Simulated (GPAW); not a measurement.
# AlP (F-43m): refractive index against wavelength

The refractive index of AlP (F-43m) below the direct gap (3.34 eV on the mesh) is read from one computed spectrum, n = √(Re ε).

Symmetry: F-43m, No. 216, cubic system. The conventional cell has a = 5.451 Å, b = 5.451 Å, c = 5.451 Å, α = 90.00°, β = 90.00°, γ = 90.00°. P on site c has 4 Al at 2.36 Å as nearest neighbours. Around Al on site a lie 4 P at 2.36 Å.

Method: GPAW 26.7.0, PBE, RPA, k-mesh 11×11×11, local fields up to 60 eV, Lorentzian half width 0.15 eV.

Launch of the response step: `OMP_NUM_THREADS=1 python df.py`. The run took 23 s, its band step included, on 1 thread of Arm Neoverse V2, on a shared host.

```tsv
wavelength (nm)	photon energy E (eV)	n
1550	0.800	2.7748
1310	0.946	2.7877
1064	1.165	2.8118
850	1.459	2.8542
700	1.771	2.9143
633	1.959	?
532	2.331	3.0757
```

In the single-oscillator model n² − 1 = E₀E_d/(E₀² − E²), so 1/(n² − 1) = E₀/E_d − E²/(E₀E_d) is linear in E².

Working, on the rows shown:

| x = E² (eV²) | y = 1/(n² − 1) |
| --- | --- |
| 0.639837 | 0.149265 |
| 0.895757 | 0.147683 |
| 1.35784 | 0.144797 |
| 2.12762 | 0.139929 |
| 3.13716 | 0.133455 |
| 5.43137 | 0.118204 |

Means: x̄ = 2.2649, ȳ = 0.13889. Σ(x − x̄)(y − ȳ) = -0.1046, Σ(x − x̄)² = 16.14. Slope = -0.1046 / 16.14 = -0.006482; intercept = ȳ − slope · x̄ = 0.15357. Turned back into n, the line misses the rows shown by at most 0.0021.

Question: What does the fit predict for the withheld row, and how well does it do?

Answer: At x = 3.8364 the line gives y = 0.1287, that is 2.9614. The run gave 2.9595, so the interpolation is off by 0.0019, 0.6 % of the range in the table.

Refitted with all rows, the slope is -0.006468 and the intercept 0.15356. These give E₀ = √(intercept/−slope) = 4.87 eV and E_d = E₀/intercept = 31.7 eV; E₀ is 1.5 times the direct gap. The electronic limit at long wavelengths, without lattice vibrations, is n = √(1 + 1/intercept) = 2.741. The cell comes from an older database entry, whose edges can be off by a per cent or so. Excitons are left out; PBE gaps are as a rule too small. The values come from a sum over the points of one k-mesh and carry its error, which grows as the direct gap shrinks.

[Logs are printed without paths, hosts, clocks, repeated set-up lines and the standing remarks that a program may print on its own settings, such as how far it seeks lower states.]
